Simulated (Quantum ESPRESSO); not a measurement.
# Al K-edge XANES of Al2O3 (Corundum, R-3c), part 2 of 4

What does one-electron theory with a core hole give for the Al K edge of Al2O3 (Corundum, R-3c)?

Quantum ESPRESSO 7.5; X-ray absorption near-edge structure, plane-wave PAW PBE, one-electron final states by a Lanczos continued fraction.

So far. Step 2 (The field without a hole): The mesh shows a gap of 6.21 eV, so the hole is first treated in a charged cell, without the excited electron. Step 3 (Spectrum without a core hole, Al atom 1): Main maxima below 24 eV (height): 8.9 eV (2.31), 11.6 eV (1.57), 14.0 eV (1.32), 16.1 eV (1.10) and 23.1 eV (0.79). A K edge sees empty p states on the absorber.

### 6. The atom with a core hole

Level of this step: all-electron atom with a core hole and its PAW potential, PBE, scalar-relativistic (Quantum ESPRESSO).

The final state has one core electron fewer, so a PAW data set is made for an atom with that hole.

Contents of Al.pbe-nl-kjpaw-1sch.ld1.in:

```
&input
   title='Al', zed=13., rel=1, iswitch=3, dft='PBE',
   config='1s1 2s2 2p6 3s2 3p2 3d-1'
/
&inputp
   file_pseudopw='Al.pbe-nl-kjpaw-1sch.UPF', author='',
   lpaw=.true.,
   pseudotype=3,
   lloc=2,
   which_augfun='PSQ',
   rmatch_augfun_nc=.true.,
   nlcc=.true.,
   new_core_ps=.true.,
   rcore=1.8,
   tm=.true.,
   zval=4,
   lgipaw_reconstruction=.true., use_paw_as_gipaw=.true.
/
5
3S  1  0  2.00  0.00  1.50  1.90  0.0
3S  1  0  0.00  6.00  1.50  1.90  0.0
3P  2  1  2.00  0.00  1.50  1.90  0.0
3P  2  1  0.00  3.50  1.50  1.90  0.0
3D  3  2  0.00  1.00  1.90  1.90  0.0
```

On the command line:

```console
$ ld1.x < Al.pbe-nl-kjpaw-1sch.ld1.in > Al.pbe-nl-kjpaw-1sch.ld1.out
```

Log:

```text
     [... banner and references ...]
PAW data will be used for GIPAW calculation
     --------------------------- All-electron run ----------------------------

     Al
     scalar relativistic calculation

     atomic number is 13.00
     dft =PBE   lsd =0 sic =0 latt =0  beta=0.20 tr2=1.0E-14
     Exchange-correlation= PBE
                           (   1   4   3   4   0   0   0)
     mesh =1135 r(mesh) = 100.48924 a.u. xmin = -7.00 dx = 0.01250
     1 Ry =  13.60569312 eV, c = 137.03599908

     n l     nl                  e(Ry)          e(Ha)          e(eV)
     1 0     1S 1( 1.00)      -120.5701       -60.2851     -1640.4402
     2 0     2S 1( 2.00)        -9.7382        -4.8691      -132.4946
     2 1     2P 1( 6.00)        -7.0846        -3.5423       -96.3903
[...]
final scf error:  4.9E-15 reached in  40 iterations

     Etot =    -369.793621 Ry,    -184.896811 Ha,   -5031.298531 eV

     Ekin =     370.106043 Ry,     185.053022 Ha,    5035.549248 eV
     Encl =    -903.589649 Ry,    -451.794825 Ha,  -12293.963476 eV
     Eh   =     193.951582 Ry,      96.975791 Ha,    2638.845708 eV
     Exc  =     -30.261598 Ry,     -15.130799 Ha,    -411.730011 eV

     normalization and overlap integrals

     s(1S/1S) =  1.000000  <r> =   0.1175  <r2> =    0.0185  r(max) =   0.0769
     s(1S/2S) = -0.000719
     s(1S/3S) = -0.000199
     s(2S/2S) =  1.000000  <r> =   0.5865  <r2> =    0.4108  r(max) =   0.4712
     s(2S/3S) = -0.000103
     s(2P/2P) =  1.000000  <r> =   0.5391  <r2> =    0.3662  r(max) =   0.3906
     s(2P/3P) = -0.000070
     s(3S/3S) =  1.000000  <r> =   2.2148  <r2> =    5.7130  r(max) =   1.8405
     s(3P/3P) =  1.000000  <r> =   2.7727  <r2> =    9.2531  r(max) =   2.1384

[...]
final scf error:  4.9E-15 reached in  40 iterations

     Etot =    -369.793621 Ry,    -184.896811 Ha,   -5031.298531 eV

     Ekin =     370.106043 Ry,     185.053022 Ha,    5035.549248 eV
     Encl =    -903.589649 Ry,    -451.794825 Ha,  -12293.963476 eV
     Eh   =     193.951582 Ry,      96.975791 Ha,    2638.845708 eV
     Exc  =     -30.261598 Ry,     -15.130799 Ha,    -411.730011 eV

     normalization and overlap integrals

     s(1S/1S) =  1.000000  <r> =   0.1175  <r2> =    0.0185  r(max) =   0.0769
     s(1S/2S) = -0.000719
     s(1S/3S) = -0.000199
     s(2S/2S) =  1.000000  <r> =   0.5865  <r2> =    0.4108  r(max) =   0.4712
     s(2S/3S) = -0.000103
     s(2P/2P) =  1.000000  <r> =   0.5391  <r2> =    0.3662  r(max) =   0.3906
     s(2P/3P) = -0.000070
     s(3S/3S) =  1.000000  <r> =   2.2148  <r2> =    5.7130  r(max) =   1.8405
     s(3P/3P) =  1.000000  <r> =   2.7727  <r2> =    9.2531  r(max) =   2.1384

     ------------------------ End of All-electron run ------------------------

     ---------------------- Testing the pseudopotential ----------------------

     Al
     scalar relativistic calculation

     atomic number is 13.00   valence charge is  4.00
     dft = SLA  PW   PBX  PBC   lsd =0 sic =0 latt =0  beta=0.20 tr2=1.0E-14
     mesh =1135 r(mesh) = 100.48924 xmin = -7.00 dx = 0.01250

     n l     nl             e AE (Ry)        e PS (Ry)    De AE-PS (Ry)
     1 0     3S   1( 2.00)       -0.76157       -0.76157        0.00000
     2 1     3P   1( 2.00)       -0.30820       -0.30820        0.00000

     eps = 1.1E-15  iter =  3

     Etot =    -369.793621 Ry,    -184.896811 Ha,   -5031.298531 eV
     Etotps =   -35.237094 Ry,     -17.618547 Ha,    -479.425091 eV

     Ekin =      10.108326 Ry,       5.054163 Ha,     137.530779 eV
     Encl =     -20.927800 Ry,     -10.463900 Ha,    -284.737231 eV
     Ehrt =       5.843977 Ry,       2.921988 Ha,      79.511355 eV
     Ecxc =     -30.261596 Ry,     -15.130798 Ha,    -411.729995 eV
     (Ecc =      -0.403071 Ry,      -0.201535 Ha,      -5.484058 eV)

     ---------------------- End of pseudopotential test ----------------------
```

Elapsed: 0.71 s, on 1 MPI rank of Arm Neoverse V2, shared host; peak memory 0.12 GiB.

Removing the core electron and adding it to the valence shell costs the free atom 1572.5 eV.

### 7. Cell with FCH, Al atom 1

The holes are 4.8 Å apart. The excited electron is left out and a uniform background balances the charge.

Contents of scf.in:

```
&control
   calculation='scf', prefix='x', pseudo_dir='../pp', outdir='tmp', tprnfor=.true.
/
&system
   ibrav=0, nat=10, ntyp=3, nbnd=28
   ecutwfc=47, ecutrho=360
   occupations='fixed'
   tot_charge=1
/
&electrons
   conv_thr=1.0e-07, electron_maxstep=120
   mixing_beta=0.5
/
ATOMIC_SPECIES
Al0 1.0 Al.pbe-nl-kjpaw-1sch.UPF
Al 1.0 Al.pbe-nl-kjpaw.UPF
O 1.0 O.pbe-n-kjpaw.UPF
CELL_PARAMETERS angstrom
  -2.38025000 4.12271393 0.00000000
  2.38025000 4.12271393 0.00000000
  -2.38025000 -1.37423798 -4.33186667
ATOMIC_POSITIONS crystal
Al0  0.85216000 0.29568000 0.44352000
Al   0.64784000 0.70432000 0.05648000
Al   0.14784000 0.70432000 0.55648000
Al   0.35216000 0.29568000 0.94352000
O    0.75000000 0.80668000 0.75000000
O    0.44332000 0.50000000 0.75000000
O    0.05668000 0.19332000 0.75000000
O    0.25000000 0.19332000 0.25000000
O    0.55668000 0.50000000 0.25000000
O    0.94332000 0.80668000 0.25000000
K_POINTS automatic
5 5 5 0 0 0
```

On the command line:

```console
$ OMP_NUM_THREADS=1 mpirun --oversubscribe --bind-to none -np 8 pw.x -nk 8 -in scf.in > scf.out
```

Log:

```text
     [... banner and references ...]
[banner, memory and clock lines left out]
using ibrav=0 with symmetry is DISCOURAGED, use correct ibrav instead

     G-vector sticks info

     bravais-lattice index     =            0
     lattice parameter (alat)  =       8.9960  a.u.
     unit-cell volume          =     573.7299 (a.u.)^3
     number of atoms/cell      =           10
     number of atomic types    =            3
     number of electrons       =        48.00
     number of Kohn-Sham states=           28
     kinetic-energy cutoff     =      47.0000  Ry
     charge density cutoff     =     360.0000  Ry
     scf convergence threshold =      1.0E-07
     mixing beta               =       0.5000
     number of iterations used =            8  plain     mixing
     Exchange-correlation= SLA  PW   PBX  PBC
                           (   1   4   3   4   0   0   0)

     celldm(1)=   8.996041  celldm(2)=   0.000000  celldm(3)=   0.000000
     celldm(4)=   0.000000  celldm(5)=   0.000000  celldm(6)=   0.000000

     crystal axes: (cart. coord. in units of alat)
               a(1) = (  -0.500000   0.866025   0.000000 )
               a(2) = (   0.500000   0.866025   0.000000 )
               a(3) = (  -0.500000  -0.288675  -0.909960 )

     reciprocal axes: (cart. coord. in units 2 pi/alat)
               b(1) = ( -1.000000  0.577350  0.366316 )
               b(2) = (  1.000000  0.577350 -0.732633 )
               b(3) = (  0.000000  0.000000 -1.098949 )

     PseudoPot. #1 for Al:     Pseudo is Projector augmented-wave + core cor, Zval =  4.0

     PseudoPot. #2 for Al:     Pseudo is Projector augmented-wave + core cor, Zval =  3.0

     ../pp/O.pbe-n-kjpaw.UPF
[...]
iteration # 11     ecut=    47.00 Ry     beta= 0.50
     Davidson diagonalization with overlap
     ethr =  5.08E-08,  avg # of iterations =  2.0

     total energy              =    -406.15439491 Ry
     estimated scf accuracy    <       0.00000141 Ry

     iteration # 12     ecut=    47.00 Ry     beta= 0.50
     Davidson diagonalization with overlap
     ethr =  2.94E-09,  avg # of iterations =  6.4

     End of self-consistent calculation

          k = 0.0000 0.0000 0.0000 (  3173 PWs)   bands (ev):

   -11.5144  -9.1225  -8.9188  -8.9188  -8.4277  -8.4277   0.2751   1.8059
     2.0148   2.0148   3.1367   3.5550   3.5550   4.2855   4.9806   6.2530
     6.2530   6.5616   6.5616   7.3430   7.3430   7.7786   7.8122   7.8122
    13.2705  16.4871  17.1923  18.0792

     [... bands of 22 further k-points ...]

     highest occupied, lowest unoccupied level (ev):     7.8122   13.2705

!    total energy              =    -406.15439622 Ry
     total all-electron energy =     -2732.220606 Ry
     estimated scf accuracy    <       0.00000004 Ry

     The total energy is the sum of the following terms:
     one-electron contribution =     -32.63304136 Ry
     hartree contribution      =      53.20323240 Ry
     xc contribution           =     -56.04757486 Ry
     ewald contribution        =    -181.57341677 Ry
     one-center paw contrib.   =    -189.10359563 Ry

     convergence has been achieved in  12 iterations

     Forces acting on atoms (cartesian axes, Ry/au):

     atom    1 type  1   force =    -0.00000000    0.00000000   -0.01366912
     atom    2 type  2   force =     0.00000000    0.00000000    0.00698253
     atom    3 type  2   force =     0.00000000    0.00000000   -0.01750276
[...]
atom    9 type  3   force =    -0.07262759   -0.00207025   -0.03603423
     atom   10 type  3   force =     0.03452091    0.06393247   -0.03603423

     Total force =     0.175562     Total SCF correction =     0.000604

     XML data file, charge density, pseudopotentials, collected wavefunctions
```

It took 12 s on 8 MPI ranks; peak memory 0.11 GiB.

Energy with the hole: -37173.755 eV, cores included.

### 8. Spectrum with FCH, Al atom 1

The Lanczos recursion gives the spectrum without computing empty bands; each polarisation needs a run of its own on the full k mesh. xe0 is set between filled and empty states, and states below it are cut. The file of filecore holds the core orbital, taken from the hole-free data set.

Contents of xspectra.in:

```
&input_xspectra
   calculation='xanes_dipole', edge='K'
   prefix='x', outdir='tmp', xiabs=1, xe0=10.5413
   xonly_plot=.false., x_save_file='xanes.sav'
   xniter=3000, xcheck_conv=20, xerror=0.005
   xcoordcrys=.false., xepsilon(1)=1, xepsilon(2)=0, xepsilon(3)=0
/
&plot
   xnepoint=413, xemin=-10, xemax=45, terminator=.true., cut_occ_states=.true.
   xgamma=0.4
/
&pseudos
   filecore='../Al.wfc'
/
&cut_occ
   cut_desmooth=0.1, cut_stepl=0.05, cut_stepu=0.05, cut_ierror=1e-5
/
7 7 7 0 0 0
```

xspectra_1.in, as its differences from xspectra.in of step 8:

```diff
@@ -5,3 +5,3 @@
    xniter=3000, xcheck_conv=20, xerror=0.005
-   xcoordcrys=.false., xepsilon(1)=1, xepsilon(2)=0, xepsilon(3)=0
+   xcoordcrys=.false., xepsilon(1)=0, xepsilon(2)=0, xepsilon(3)=1
 /
```

On the command line:

```console
$ OMP_NUM_THREADS=1 mpirun --oversubscribe --bind-to none -np 8 xspectra.x -nk 8 -in xspectra.in > xspectra.out
```

Log:

```text
     [... banner and references ...]
Reading input_file

     calculation: xanes_dipole

     xepsilon  [cartesian coordinates]:   1.000000   0.000000   0.000000

     xonly_plot: FALSE
        => complete calculation: Lanczos + spectrum plot

     filecore (core-wavefunction file): ../Al.wfc

     main plot parameters:
        cut_occ_states: TRUE
        gamma_mode:  constant
        -> using xgamma [eV]:  0.40
        xemin [eV]: -10.00
        xemax [eV]:  45.00
        xnepoint:  413
        xe0 [eV]:  10.541300 (energy zero read in input file)

     WARNING: variable ef_r is obsolete

                      Reading SCF save directory: x.save

     tmp/x.save/

     Exchange-correlation= PBE
                           (   1   4   3   4   0   0   0)

     G-vector sticks info

                           Getting the Fermi energy

     From SCF save directory:
        ehomo [eV]:    7.8122 (highest occupied level)
        elumo [eV]:   13.2705 (lowest occupied level)
        ef    [eV]:    7.8122

     -> ef (in eV) will be written in x_save_file

                           Energy zero of the spectrum

     -> ef will NOT be used as energy zero of the spectrum
       (because xe0 read in input file)

     G-vector sticks info

     bravais-lattice index     =            0
     lattice parameter (alat)  =       8.9960  a.u.
     unit-cell volume          =     573.7299 (a.u.)^3
     number of atoms/cell      =           10
     number of atomic types    =            3
     number of electrons       =        48.00
     number of Kohn-Sham states=           28
     kinetic-energy cutoff     =      47.0000  Ry
     charge density cutoff     =     360.0000  Ry
     Exchange-correlation= PBE
                           (   1   4   3   4   0   0   0)

     celldm(1)=   8.996041  celldm(2)=   0.000000  celldm(3)=   0.000000
     celldm(4)=   0.000000  celldm(5)=   0.000000  celldm(6)=   0.000000

     crystal axes: (cart. coord. in units of alat)
               a(1) = (  -0.500000   0.866025   0.000000 )
               a(2) = (   0.500000   0.866025   0.000000 )
               a(3) = (  -0.500000  -0.288675  -0.909960 )

     reciprocal axes: (cart. coord. in units 2 pi/alat)
               b(1) = ( -1.000000  0.577350  0.366316 )
               b(2) = (  1.000000  0.577350 -0.732633 )
               b(3) = (  0.000000  0.000000 -1.098949 )

     PseudoPot. #1 for Al:     Pseudo is Projector augmented-wave + core cor, Zval =  4.0

     PseudoPot. #2 for Al:     Pseudo is Projector augmented-wave + core cor, Zval =  3.0

     ../pp/O.pbe-n-kjpaw.UPF
     Pseudo is Projector augmented-wave + core cor, Zval =  6.0
     Shape of augmentation charge: PSQ
     Using radial grid of 1095 points,  4 beta functions with:
                l(1) =   0
                l(2) =   0
                l(3) =   1
                l(4) =   1
     Q(r) pseudized with 0 coefficients

     atomic species   valence    mass     pseudopotential
     Al0               4.00     1.00000     Al( 1.00)
     Al                3.00     1.00000     Al( 1.00)
     O                 6.00     1.00000     O ( 1.00)

      3 Sym. Ops. (no inversion) found

   Cartesian axes

     site n.     atom                  positions (alat units)
         1        Al0    tau(   1) = (  -0.5000000   0.8660254  -0.4035857  )
         2        Al     tau(   2) = (  -0.0000000   1.1547005  -0.0513946  )
         3        Al     tau(   3) = (  -0.0000000   0.5773503  -0.5063748  )
         4        Al     tau(   4) = (  -0.5000000   0.2886751  -0.8585659  )
         5        O      tau(   5) = (  -0.3466600   1.1316181  -0.6824703  )
         6        O      tau(   6) = (  -0.3466600   0.6004327  -0.6824703  )
         7        O      tau(   7) = (  -0.3066800  -0.0000000  -0.6824703  )
         8        O      tau(   8) = (  -0.1533400   0.3117576  -0.2274901  )
         9        O      tau(   9) = (  -0.1533400   0.8429429  -0.2274901  )
        10        O      tau(  10) = (  -0.1933200   1.4433757  -0.2274901  )

     number of k points=   343

     Number of k-points >= 100: set verbosity='high' to print them.

     Dense  grid:    66169 G-vectors     FFT dimensions: (  60,  60,  60)

     Smooth grid:    25019 G-vectors     FFT dimensions: (  40,  40,  45)

     The potential is recalculated from file :
     tmp/x.save/charge-density

     Starting wfcs are   40 atomic wfcs
     Checking if some PAW data can be deallocated...

               Reading core wavefunction file for the absorbing atom

     ../Al.wfc successfully read

                              Attributing the PAW radii
                     for the absorbing atom [units: Bohr radius]

        PAW proj 1: r_paw(l= 0)= 2.85  (1.5*r_cut)
        PAW proj 2: r_paw(l= 0)= 2.85  (1.5*r_cut)
        PAW proj 3: r_paw(l= 1)= 2.85  (1.5*r_cut)
        PAW proj 4: r_paw(l= 1)= 2.85  (1.5*r_cut)

        NB: The calculation will not necessary use all these r_paw values.
            - For a edge in the electric-dipole approximation,
              only the r_paw(l=1) values are used.
            - For a K edge in the electric-quadrupole approximation,
              only the r_paw(l=2) values are used.

            - For a L2 or L3 edge in the electric-quadrupole approximation,

              all projectors (s, p and d) are used.

                          Starting XANES calculation
                     in the electric dipole approximation

     Method of calculation based on the Lanczos recursion algorithm
        - STEP 1: Construction of a kpoint-dependent Lanczos basis,
          in which the Hamiltonian is tridiagonal (each 'iter'
          corresponds to the calculation of one more Lanczos vector)
        - STEP 2: Calculation of the cross-section as a continued fraction
          averaged over the k-points.

     ... Begin STEP 1 ...

        Radial transition matrix element(s) used in the calculation of the
        initial vector of the Lanczos basis (|tilde{phi}_abs> normalized)
        | For PAW proj. (l=1) #1: radial matrix element =   0.026034171
        | For PAW proj. (l=1) #2: radial matrix element =   0.041033160

NB: the    43 k-point are not all listed below because npool=  8
        |-------------------------------------------------------------
        ! k-point #     1:  ( 0.0000,  0.0000,  0.0000),  0.0058,   1
        |-------------------------------------------------------------
 okvan= T
        |   Norm of the initial Lanczos vector: 0.26594873E-01
        |   Estimated error at iter     20:   1.00665011
        |   Estimated error at iter     40:   0.64926470
        |   Estimated error at iter     60:   0.22015345
        |   Estimated error at iter     80:   0.19194098
        |   Estimated error at iter    100:   0.14281957
[...]
!   => CONVERGED at iter    240 with error=  0.00410707
        |-------------------------------------------------------------
        ! k-point #     2:  ( 0.0000,  0.0000, -0.1570),  0.0058,   1
        |-------------------------------------------------------------
 okvan= T
        |   Norm of the initial Lanczos vector: 0.26594095E-01
[...]
!   => CONVERGED at iter    320 with error=  0.00124527
        |-------------------------------------------------------------
     [... 40 further k-points ...]
        ! k-point #    43:  ( 0.8571,  0.4949, -0.6280),  0.0058,   1
        |-------------------------------------------------------------
 okvan= T
        |   Norm of the initial Lanczos vector: 0.26594269E-01
[...]
|   Estimated error at iter    320:   0.01565883
        |   Estimated error at iter    340:   0.01480307
        |   Estimated error at iter    360:   0.02071179
        !   => CONVERGED at iter    380 with error=  0.00492194

     Results of STEP 1 successfully written in x_save_file
     x_save_file name:
     ->  xanes.sav
     x_save_file version:  2

     ... End STEP 1 ...

     ... Begin STEP 2 ...

     The spectrum is calculated using the following parameters:
        xe0 [eV]:   10.5413
        the occupied states are elimintate from the spectrum
        xemin [eV]: -10.00
        xemax [eV]:  45.00
        xnepoint:  413
        constant broadening parameter [eV]:    0.400
        Core level energy [eV]:  -1559.
         (from electron binding energy of neutral atoms in X-ray data booklet)

     Cross-section successfully written in xanes.dat

     ... End STEP 2 ...

                                END JOB XSpectra
```

It took 100 s on 8 MPI ranks; peak memory 0.1 GiB.

The Al K spectrum, Al atom 1, full core hole (charged cell) (energy from the lowest empty level; intensity scaled to a mean of 1 over the first 20 eV; the points at xe0, where the cut of filled states can leave a spike, are interpolated; polarised curves are means over the symmetry-equivalent atoms):

```tsv
E (eV)	isotropic	ε ⊥ c	ε ∥ c
-2.0	0.04	0.04	0.04
-1.4	0.05	0.04	0.05
-0.8	0.06	0.05	0.06
-0.2	0.07	0.07	0.08
0.4	0.09	0.09	0.10
1.0	0.13	0.12	0.15
1.6	0.20	0.18	0.23
2.2	0.30	0.27	0.36
2.8	0.64	0.57	0.80
3.4	1.79	1.65	2.05
4.0	2.64	2.25	3.43
4.6	2.72	2.49	3.20
5.2	2.37	2.51	2.09
5.8	1.74	1.89	1.45
6.4	1.54	1.69	1.23
7.0	1.55	1.67	1.30
7.6	1.59	1.56	1.65
8.2	1.70	1.70	1.69
8.8	1.95	2.02	1.82
9.4	1.32	1.24	1.47
10.0	0.84	0.78	0.97
10.6	0.65	0.71	0.54
11.2	0.75	0.92	0.39
11.8	0.83	1.04	0.41
12.4	0.80	0.99	0.40
13.0	0.66	0.79	0.41
13.6	0.57	0.65	0.42
14.2	0.65	0.69	0.57
14.8	0.66	0.64	0.69
15.4	0.64	0.60	0.71
16.0	0.67	0.59	0.82
16.6	0.62	0.53	0.79
17.2	0.57	0.50	0.71
17.8	0.57	0.48	0.74
18.4	0.50	0.41	0.66
19.0	0.51	0.43	0.67
19.6	0.51	0.45	0.63
20.2	0.45	0.42	0.50
20.8	0.41	0.41	0.41
21.4	0.48	0.49	0.47
22.0	0.49	0.49	0.50
22.6	0.54	0.54	0.54
23.2	0.56	0.58	0.53
23.8	0.55	0.58	0.48
24.4	0.48	0.51	0.44
25.0	0.46	0.49	0.39
25.6	0.50	0.55	0.40
26.2	0.51	0.56	0.41
26.8	0.44	0.49	0.34
27.4	0.41	0.46	0.29
28.0	0.43	0.50	0.28
28.6	0.43	0.51	0.26
29.2	0.48	0.57	0.30
29.8	0.51	0.60	0.34
30.4	0.52	0.57	0.41
31.0	0.52	0.53	0.51
31.6	0.52	0.49	0.57
```

Main maxima below 24 eV (height): 4.4 eV (2.80), 7.3 eV (1.63), 8.8 eV (1.97), 12.0 eV (0.85), 14.5 eV (0.68) and 23.0 eV (0.56). 

The hole costs E(hole) − E(ground) = 1561.44 eV, and the lowest empty level of the hole cell lies at 13.27 eV, which puts the zero at 1574.71 eV. One term is added: -13.99 eV, since the hole is spin-paired here and a spin-polarised one costs that much less in the free atom (computed apart). The photon energy is then 1560.72 eV. The tabulated edge of the element is 1559 eV. The functional and the charged cell's background leave an error of a few eV in such absolute values.

(Part 2 of 4 ends here.)

[Banner, clock and machine lines of the logs are left out without a mark of their own.]

[Logs are printed without paths, hosts, clocks, repeated set-up lines and the standing remarks that a program may print on its own settings, such as how far it seeks lower states.]

[Hosts, paths, dates, database ids (printed as entryN), source tags and the programs' standing remarks are cut or masked in the printed files.]

[Lists of maxima count a maximum above −3 eV only where it reaches 4 % of the highest in the window and stands out from its surroundings by 2 % of it (1.5 % where it reaches 55 %); shoulders and weaker maxima are passed over, and of the rest the first, up to two pre-edge ones and the few strongest are named.]
